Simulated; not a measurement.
# How settings change the result for liquid Na2CO3 at 1140 K (192 atoms)

One fixed geometry of liquid Na2CO3 at 1140 K (192 atoms) is solved on a ladder of settings. A setting counts as converged where the r.m.s. difference of forces stays under 1 % of the r.m.s. force.

Main program and level: unnamed code; Kohn-Sham DFT, PBE, PAW (set soft_2), plane waves.

Report form: the programs' logs are mostly left out.

## (1) The starting structure

The cell holds 192 atoms: 32 C, 96 O and 64 Na. Cell: a = 14.193 Å, b = 14.193 Å, c = 14.193 Å, α = 90.0°, β = 90.0°, γ = 90.0°. 64 Na+, 32 CO3 2- placed at random, at 1.97 g/cm³; overlaps pushed apart, then 10 ps at 1540 K with harmonic planar carbonate ions with charges +1 on C and -1 on O; Joung-Cheatham ions (J. Phys. Chem. B 112, 9020 (2008)); charges of ions scaled by 0.8. Snapshot after 20 ps at 1140 K and fixed volume. The starting density is a measured one.

Limits known from the start: The network of bonds at the start is that of the classical potential that made the cell, and needn't be the one that DFT or experiment would give. Only the Γ point is sampled in the main run, in a cell whose shortest periodic width is 14 Å.

## (2) Plane-wave single point

This run is the reference for what follows, at a cutoff of 420 eV.

Contents of input.yaml:

```yaml
crystal:
  lattice:
    - [14.19262, 0.0, 0.0]
    - [0.0, 14.19262, 0.0]
    - [0.0, 0.0, 14.19262]
  atoms:
    - { symbol: C, position: [0.48969, 0.00632, 0.59955] }
    - { symbol: O, position: [0.4058, 0.02326, 0.64036] }
    - { symbol: O, position: [0.547, 0.07391, 0.5884] }
    - { symbol: O, position: [0.50378, 0.9229, 0.57756] }
    - { symbol: C, position: [0.95316, 0.20614, 0.39094] }
    - { symbol: O, position: [0.01138, 0.23718, 0.33031] }
    - { symbol: O, position: [0.90801, 0.26923, 0.4362] }
    - { symbol: O, position: [0.93473, 0.11836, 0.41849] }
    - { symbol: C, position: [0.168, 0.49518, 0.77507] }
    - { symbol: O, position: [0.20535, 0.4051, 0.78264] }
    - { symbol: O, position: [0.18758, 0.54821, 0.70743] }
    - { symbol: O, position: [0.13109, 0.52749, 0.84723] }
    - { symbol: C, position: [0.80236, 0.60043, 0.95224] }
    - { symbol: O, position: [0.77333, 0.61108, 0.03755] }
    - { symbol: O, position: [0.88399, 0.5692, 0.94086] }
    - { symbol: O, position: [0.75179, 0.63614, 0.88106] }
    - { symbol: C, position: [0.95087, 0.31779, 0.71933] }
    - { symbol: O, position: [0.87035, 0.3498, 0.70759] }
    - { symbol: O, position: [0.00113, 0.3251, 0.64858] }
    - { symbol: O, position: [0.97744, 0.27182, 0.79292] }
    - { symbol: C, position: [0.75609, 0.76978, 0.16544] }
    - { symbol: O, position: [0.68467, 0.7325, 0.20912] }
    - { symbol: O, position: [0.83956, 0.76464, 0.20322] }
    - { symbol: O, position: [0.74121, 0.81377, 0.08873] }
    - { symbol: C, position: [0.16745, 0.08385, 0.62644] }
    - { symbol: O, position: [0.10618, 0.08282, 0.69742] }
    - { symbol: O, position: [0.17913, 0.01133, 0.57854] }
    - { symbol: O, position: [0.21817, 0.16063, 0.60656] }
    - { symbol: C, position: [0.47043, 0.55439, 0.92843] }
    - { symbol: O, position: [0.40895, 0.6163, 0.9659] }
    - { symbol: O, position: [0.44251, 0.47494, 0.90809] }
    - { symbol: O, position: [0.56706, 0.55763, 0.93311] }
    [... 154 atom lines left out ...]
    - { symbol: Na, position: [0.56647, 0.3704, 0.9078] }
    - { symbol: Na, position: [0.29139, 0.44028, 0.62942] }
    - { symbol: Na, position: [0.78947, 0.15951, 0.44639] }
    - { symbol: Na, position: [0.22806, 0.10428, 0.1016] }
    - { symbol: Na, position: [0.96534, 0.3948, 0.34729] }
    - { symbol: Na, position: [0.39809, 0.85193, 0.67136] }
kpoints:
  mp_grid: { grid: [1, 1, 1] }
hamiltonian:
  xc: pbe
scf:
  occupations: { method: fixed }
output:
  forces: true
  stress: true
  populations: true
  dos:
    method: { smearing: { sigma: 0.15 } }
    de: 0.1
    projected: { site_lists: { C: [C], Na: [Na], O: [O] } }
  eigenvalues: true
  write_density: true
  write_potential: true
  volumetric_format: npy
```

On the command line:

```console
> dft run input.yaml --threads 16 --pin off --max-ram 31232MiB --backend cpu --events-out ev --progress --plain --runs-dir out
```

Run time: 61 s. Hardware: 16 threads of Arm Neoverse V1, shared host; peak memory 5.3 GiB; 14 min of CPU time.

The program notes that the exchange-correlation potential is rough where the density is thin.

Read from the output:

```
free energy                                      : -157687.8269 eV
free energy per atom                             : -821.2908 eV/atom
SCF cycles                                       : 11
pressure                                         : 3.128 GPa
r.m.s. force component                           : 2.089 eV/Å
longest force                                    : 15.28 eV/Å
Fermi energy                                     : 3.101 eV
gap (highest filled to lowest empty level) : 1.595 eV
spilling of the projection                       : 0.006686
```

The r.m.s. force component of 2.1 eV/Å and the pressure of 3.1 GPa set the scale for the differences below.

## (3) Own harder PAW set (930 eV)

The potentials are swapped, which tests an error that a higher cutoff doesn't remove. Both sets freeze the same number of core electrons. Besides, the cutoff goes from 420 to 930 eV.

This step: Kohn-Sham DFT, PBE, PAW (dft set), plane waves.

input.yaml, as its differences from that of step 2:

```diff
@@ -11,2 +11,3 @@
   xc: pbe
+  pseudopotentials: { kind: paw, source: dft }
 scf:
@@ -22,4 +23 @@
   eigenvalues: true
-  write_density: true
-  write_potential: true
-  volumetric_format: npy
```

The job ended after 3 min (16 threads; peak memory 16 GiB; 44 min of CPU time).

Keys that differ from the reference: hamiltonian.pseudopotentials.kind = "paw" and hamiltonian.pseudopotentials.source = "dft".

Forces differ from the reference by 9.3 meV/Å r.m.s., 0.44 % of their size; the pressure by +0.036 GPa. It took 3 min and 14 cycles; the reference's time can't be set against it, since the two runs asked for unlike analyses.

## (4) Dispersion D3(BJ)

Semilocal functionals miss long-range dispersion, so a term for it is added. Such a term doesn't depend on the density, so the levels stay.

This step: Kohn-Sham DFT, PBE+D3(BJ), PAW (set soft_2), plane waves.

input.yaml, as its differences from that of step 3:

```diff
@@ -11,3 +11,3 @@
   xc: pbe
-  pseudopotentials: { kind: paw, source: dft }
+  dispersion: d3bj
 scf:
@@ -19,3 +19,3 @@
   dos:
-    method: { smearing: { sigma: 0.15 } }
+    method: { smearing: { sigma: 0.1 } }
     de: 0.1
```

It took 54 s on 16 threads; peak memory 5.3 GiB; 13 min of CPU time.

Forces differ from the reference by 4.2 meV/Å r.m.s., 0.20 % of their size; the pressure by -1.3 GPa.

## (5) Spin polarised

Spin is switched on, but no starting moments are typed.

This step: Kohn-Sham DFT, PBE, PAW (set soft_2), plane waves.

input.yaml, the sections that differ from step 4:

```yaml
hamiltonian:
  xc: pbe
scf:
  occupations: { method: fixed }
  lower_state_search: "off"
output:
  forces: true
  stress: true
  populations: true
  dos:
    method: { smearing: { sigma: 0.15 } }
    de: 0.1
    projected: { site_lists: { C: [C], Na: [Na], O: [O] } }
  eigenvalues: true
magnetization:
  spin_polarized: true
# crystal, kpoints: as in step 4
```

Wall time 58 s (16 threads); peak memory 6 GiB; 14 min of CPU time.

The program notes that spin was on with no starting moments.

Keys that differ from the reference: magnetization.spin_polarized = true and scf.lower_state_search = "off".

Forces differ from the reference by 0.012 meV/Å r.m.s., 6.0e-4 % of their size. The run ended on the unpolarised solution; from a start without moments that doesn't show that none is preferred.

Read from the output:

* free energy: -157687.8269 eV
* free energy per atom: -821.2908 eV/atom
* SCF cycles: 14
* pressure: 3.128 GPa
* r.m.s. force component: 2.089 eV/Å
* longest force: 15.28 eV/Å
* Fermi energy: 3.101 eV
* gap (highest filled to lowest empty level): 1.595 eV
* spilling of the projection: 0.006686

Length of the force by element and coordination:

| element | coordination | atoms | mean length of the force (eV/Å) | spread | least | most |
| --- | --- | --- | --- | --- | --- | --- |
| C | all | 32 | 4.47 | 2.75 | 1.38 | 11.9 |
| Na | all | 64 | 0.661 | 0.278 | 0.156 | 1.46 |
| Na | 4 | 8 | 0.760 | 0.354 | 0.211 | 1.27 |
| Na | 5 | 25 | 0.626 | 0.236 | 0.166 | 1.16 |
| Na | 6 | 21 | 0.684 | 0.326 | 0.156 | 1.46 |
| Na | 7 | 9 | 0.620 | 0.139 | 0.403 | 0.880 |
| Na | 8 | 1 | 0.635 | 0 | 0.635 | 0.635 |
| O | all | 96 | 2.96 | 2.81 | 0.306 | 15.3 |
| O | 3 | 6 | 1.85 | 1.64 | 0.326 | 5.31 |
| O | 4 | 34 | 2.57 | 1.63 | 0.563 | 7.20 |
| O | 5 | 40 | 3.53 | 3.55 | 0.306 | 15.3 |
| O | 6 | 16 | 2.78 | 2.75 | 0.683 | 12.0 |

Löwdin charges by element and coordination (they lack the spilled electrons, 0.045 e an atom on average):

| element | coordination | atoms | mean charge (e) | spread | least | most |
| --- | --- | --- | --- | --- | --- | --- |
| C | all | 32 | 0.639 | 0.023 | 0.589 | 0.697 |
| Na | all | 64 | 0.790 | 0.0174 | 0.764 | 0.840 |
| Na | 4 | 8 | 0.792 | 0.0103 | 0.775 | 0.804 |
| Na | 5 | 25 | 0.796 | 0.0194 | 0.766 | 0.840 |
| Na | 6 | 21 | 0.787 | 0.0143 | 0.766 | 0.822 |
| Na | 7 | 9 | 0.779 | 0.017 | 0.764 | 0.817 |
| Na | 8 | 1 | 0.795 | 0 | 0.795 | 0.795 |
| O | all | 96 | -0.651 | 0.0475 | -0.748 | -0.516 |
| O | 3 | 6 | -0.615 | 0.0306 | -0.657 | -0.575 |
| O | 4 | 34 | -0.649 | 0.0426 | -0.73 | -0.559 |
| O | 5 | 40 | -0.648 | 0.0505 | -0.748 | -0.516 |
| O | 6 | 16 | -0.674 | 0.0437 | -0.748 | -0.581 |

States in the cell by windows of 1 eV, zero at the Fermi level; the larger projections on atomic orbitals stand beside the total:

| from (eV) | to (eV) | total up | total down | O p | Na s | C p | O s |
| --- | --- | --- | --- | --- | --- | --- | --- |
| -10 | -9 | 1.1 | 1.1 | 1.2 | 0.1 | 0.0 | 0.6 |
| -9 | -8 | 25.1 | 25.1 | 28.2 | 2.0 | 1.1 | 13.7 |
| -8 | -7 | 33.1 | 33.1 | 40.5 | 1.3 | 13.4 | 8.8 |
| -7 | -6 | 62.9 | 62.9 | 80.6 | 1.5 | 27.1 | 14.5 |
| -6 | -5 | 5.8 | 5.8 | 7.3 | 0.1 | 2.6 | 1.3 |
| -5 | -4 | 0.2 | 0.2 | 0.4 | 0.0 | 0.0 | 0.0 |
| -4 | -3 | 36.0 | 36.0 | 67.6 | 2.8 | 0.3 | 0.3 |
| -3 | -2 | 76.2 | 76.2 | 146.8 | 2.5 | 0.4 | 0.4 |
| -2 | -1 | 28.1 | 28.1 | 54.9 | 0.4 | 0.1 | 0.1 |
| -1 | 0 | 18.9 | 18.9 | 37.2 | 0.2 | 0.0 | 0.0 |
| 0 | 1 | 0.6 | 0.6 | 1.1 | 0.0 | 0.0 | 0.0 |
| 1 | 2 | 1.1 | 1.1 | 0.1 | 1.6 | 0.0 | 0.3 |
| 2 | 3 | 7.8 | 7.8 | 1.5 | 10.7 | 0.9 | 1.3 |
| 3 | 4 | 13.8 | 13.8 | 4.2 | 14.8 | 3.9 | 1.5 |
| 4 | 5 | 28.5 | 28.5 | 14.6 | 16.8 | 15.8 | 1.4 |

With fixed occupations the program's Fermi level is the highest filled level; weight inside the gap is the broadening of levels at its edges.

Between -26 and -10 eV lie 576 more states.

The stored curve holds about 1152 of the 1280 electrons; the rest, give or take the few that broadening carries across the Fermi level, lie in deeper levels below its range.

The levels nearest the highest filled one (over half full), pooled over k-points and spins:

| level less the highest filled one (eV) | occupation |
| --- | --- |
| -0.321 | 1 |
| -0.321 | 1 |
| -0.318 | 1 |
| -0.318 | 1 |
| 0 | 1 |
| 0 | 1 |
| 1.60 | 0 |
| 1.60 | 0 |
| 2.12 | 0 |
| 2.12 | 0 |
| 2.37 | 0 |
| 2.37 | 0 |

## (6) Support functions low

The cell is solved in localised support functions.

This step: Kohn-Sham DFT, PBE, PAW (set soft_2), localised support functions (low).

input.yaml, the sections that differ from step 5:

```yaml
scf:
  occupations: { method: fixed }
  eigensolver: { kind: { support_functions: { accuracy: low } } }
  mixing: { beta: 0.4 }
  max_iter: 150
output:
  forces: true
  stress: true
  populations: true
  dos:
    method: { smearing: { sigma: 0.08 } }
    de: 0.1
    projected: { site_lists: { C: [C], Na: [Na], O: [O] } }
  eigenvalues: true
# crystal, kpoints, hamiltonian: as in step 5
# magnetization: removed
```

Run time: 2.6 min. Hardware: 16 threads; peak memory 8.5 GiB; 39 min of CPU time.

The program notes that the band table was not solved further than the SCF left it and it switched symmetry off.

Keys that differ from the reference: support_functions.accuracy = "low", scf.max_iter = 150 and scf.mixing.beta = 0.4.

Forces differ from the reference by 5.6 meV/Å r.m.s., 0.27 % of their size, well within a tolerance of 1 %; the energy by -5.1 meV/atom and the pressure by -0.020 GPa. It took 2.6 min and 16 cycles; the reference's time can't be set against it, since the two runs asked for unlike analyses. The two runs also began from different starting densities, which bears on cycles and time.

## (7) K-mesh 2×2×2

Large cells are often run on few k-points; this run checks whether the reference had enough.

This step: Kohn-Sham DFT, PBE, PAW (set soft_2), plane waves.

input.yaml, the sections that differ from step 6:

```yaml
kpoints:
  mp_grid: { grid: [2, 2, 2] }
scf:
  occupations: { method: fixed }
output:
  forces: true
  stress: true
  populations: true
  dos:
    method: { smearing: { sigma: 0.15 } }
    de: 0.1
    projected: { site_lists: { C: [C], Na: [Na], O: [O] } }
  eigenvalues: true
# crystal, hamiltonian: as in step 6
```

Wall time 8.6 min (16 threads); peak memory 23 GiB.

The program notes that it cut back its work space to fit the memory limit.

Forces differ from the reference by 0.35 meV/Å r.m.s., 0.017 % of their size, well within a tolerance of 1 %; the energy by -0.061 meV/atom. It took 8.6 min and 11 cycles; the reference's time can't be set against it, since the two runs asked for unlike analyses.

## (8) Support functions high

The cell is solved in localised support functions. Besides, the program derives a nominal cutoff of 631 eV for this run, against the reference's 420.

This step: Kohn-Sham DFT, PBE, PAW (set soft_2), localised support functions (high).

input.yaml, the sections that differ from step 7:

```yaml
kpoints:
  mp_grid: { grid: [1, 1, 1] }
scf:
  occupations: { method: fixed }
  eigensolver: { kind: { support_functions: { accuracy: high } } }
  mixing: { beta: 0.4 }
  max_iter: 150
output:
  forces: true
  stress: true
  populations: true
  dos:
    method: { smearing: { sigma: 0.1 } }
    de: 0.1
    projected: { site_lists: { C: [C], Na: [Na], O: [O] } }
  eigenvalues: true
# crystal, hamiltonian: as in step 7
```

Elapsed: 13 min, on 16 threads; peak memory 25 GiB; 3.2 h of CPU time.

Keys that differ from the reference: support_functions.accuracy = "high", scf.max_iter = 150 and scf.mixing.beta = 0.4.

Forces differ from the reference by 5.3 meV/Å r.m.s., 0.26 % of their size, well within a tolerance of 1 %; the energy by -5.2 meV/atom. It took 13 min and 24 cycles; the reference's time can't be set against it, since the two runs asked for unlike analyses. The two runs also began from different starting densities, which bears on cycles and time.

## (9) Accuracy high

The program's preset is set to high. The cutoff stays at 420 eV, so this doesn't test the plane-wave basis.

This step: Kohn-Sham DFT, PBE, PAW (set soft_2), plane waves.

input.yaml, the sections that differ from step 8:

```yaml
scf:
  occupations: { method: fixed }
output:
  forces: true
  stress: true
  populations: intrinsic
  dos:
    method: { smearing: { sigma: 0.08 } }
    de: 0.1
    projected: { site_lists: { C: [C], Na: [Na], O: [O] } }
  eigenvalues: true
accuracy: high
# crystal, kpoints, hamiltonian: as in step 8
```

It took 56 s on 16 threads; peak memory 5.5 GiB; 14 min of CPU time.

Forces differ from the reference by 0.006 meV/Å r.m.s., 3.0e-4 % of their size, well within a tolerance of 1 %.

## (10) Cutoff 500 eV

The basis is enlarged, to see how much basis error the reference still holds. It goes from 420 to 500 eV.

input.yaml, as its differences from that of step 9:

```diff
@@ -18,3 +18,3 @@
   dos:
-    method: { smearing: { sigma: 0.08 } }
+    method: { smearing: { sigma: 0.1 } }
     de: 0.1
@@ -22,2 +22,3 @@
   eigenvalues: true
-accuracy: high
+basis:
+  ecutwfc: "500 eV"
```

It took 66 s on 16 threads; peak memory 6.6 GiB.

Forces differ from the reference by 1.7 meV/Å r.m.s., 0.081 % of their size, well within a tolerance of 1 %; the energy by -3.5 meV/atom.

## (11) Another try, on a changed input

A doubtful change is made on purpose, to see how the program answers.

input.yaml, the sections that differ from step 10:

```yaml
scf:
  occupations: { method: fixed }
  mixing: { algorithm: anderson, beta: 0.95, ndim: 1, preconditioner: none }
  max_iter: 100
output:
  forces: true
# crystal, kpoints, hamiltonian: as in step 10
# basis: removed
```

Wall time 3.4 min (16 threads); peak memory 4.8 GiB.

Residual by cycle:

cycle, log10 residual and a bar from the least value:
```
        1       -0.4 
        2        0.0 ##
        3        0.7 #####
        4        1.9 ##########
        5        3.6 #################
        6        5.4 #########################
        7        6.4 ##############################
        8        6.5 ##############################
```

The run was cut off at its time limit.

After 8 cycles the residual stands at 3.3e6.

The change made on purpose: scf.mixing.algorithm = "anderson", scf.mixing.beta = 0.95, scf.mixing.ndim = 1 and scf.mixing.preconditioner = "none".

(Part 1 of 2 ends here.)

[Logs are printed without paths, hosts, clocks, repeated set-up lines and the standing remarks that a program may print on its own settings, such as how far it seeks lower states.]

[Hosts, paths, dates, database ids (printed as entryN), source tags and the programs' standing remarks are cut or masked in the printed files.]
